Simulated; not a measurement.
## BaPbO3, mode at q = (-0.5, -0.5, -0.5) of 163.4i cm⁻¹, pattern of space group no. 74: energy from the parent against largest atomic shift, fitted and tested on a withheld row

System: BaPbO3, mode at q = (-0.5, -0.5, -0.5) of 163.4i cm⁻¹, pattern of space group no. 74, 2 Ba, 2 Pb and 6 O in the cell. Cell as run: a = 6.054, b = 6.054, c = 6.054 Å, angles 90.0, 60.0, 60.0°, 10 atoms. From the study “What BaPbO3 (Pm-3m) distorts into”.

Method: DFT PBEsol, scalar-relativistic, plane waves, PAW; PAW set soft_1. Settings shared by all rows: cutoff 420 eV, 8×8×8 k-mesh. Of the 4 patterns followed to their end from this parent, this one reaches the lowest energy. Another end point lies within 1 meV/atom; how such a difference moves with mesh and cutoff was not tested. Each path keeps the symmetry of its pattern, so a lower phase may lie along a pattern not tried. Spin-orbit coupling is left out, which can matter for the heavy elements here. A phonon run warned that its eigensolver left some bands unconverged in a pass.

The table, with one value held back:

| largest atomic shift (Å) | energy from the parent (meV/atom) |
| --- | --- |
| 0 | 0.00 |
| 0.04 | -0.47 |
| 0.08 | -1.85 |
| 0.14 | -5.44 |
| 0.22 | -12.25 |
| 0.32 | -21.44 |
| 0.45 | -27.57 |
| 0.6 | ? |

**Question.** Fit the rows given and predict the energy from the parent at largest atomic shift = 0.6 Å.

**Law.** Measured from the parent, where it is zero, the energy is expanded in even powers of the amplitude, as for a mode whose two signs are alike. In symbols, E = c2 u² + c4 u⁴ + c6 u⁶, with energy from the parent in meV/atom.

**Fit.** Least squares on 6 rows gives c2 = -294.762, c4 = 885.557 and c6 = -505.088.

| largest atomic shift (Å) | computed | fit | computed − fit |
| --- | --- | --- | --- |
| 0.04 | -0.47 | -0.469 | -0.001 |
| 0.08 | -1.85 | -1.850 | 0.000 |
| 0.14 | -5.44 | -5.441 | 0.001 |
| 0.22 | -12.25 | -12.249 | -0.001 |
| 0.32 | -21.44 | -21.440 | 0.000 |
| 0.45 | -27.57 | -27.570 | 0.000 |

The quadratic term is negative, so the parent is unstable along this mode; the fit's minimum lies at u = 0.448 Å, 27.6 meV/atom down.

**Prediction.** At largest atomic shift = 0.6 Å the law predicts -14.912 meV/atom. The computed value is -11.87 meV/atom, 3.042 above the prediction (20.4 % of it). The row lies beyond the fitted rows, so this is an extrapolation.

So the prediction fails: the law follows the fitted rows but not this one.

Wall times in the study that this comes from, which may hold more runs than are used here (PBEsol, BaPbO3, cutoff 420 eV), all on 4 threads of Arm Neoverse V2, shared host:

| run | atoms | k-mesh | q-mesh | runs | wall time |
| --- | --- | --- | --- | --- | --- |
| SCF | 5 | 4×4×4 | – | 1 | 1.3 s |
| cell relaxation | 5 | 8×8×8 | – | 2 | 5.3 to 11 s each |
| DFPT phonons | 5 | 8×8×8 | – | 1 | 32 s |
| DFPT phonons | 5 | 8×8×8 | 4×4×4 | 3 | 11 min each |
| SCF | 5 | 8×8×8 | – | 2 | 1.5 s each |
| SCF | 10 | 8×8×8 | – | 24 | 4.2 to 15 s each |
| cell relaxation | 10 | 8×8×8 | – | 3 | 18 to 59 s each |
| DFPT phonons | 10 | 8×8×8 | – | 1 | 11 min |
| cell relaxation | 10 | 9×9×9 | – | 1 | 42 s |

[Hosts, paths, dates, database ids (printed as entryN), source tags and the programs' standing remarks are cut or masked in the printed files.]
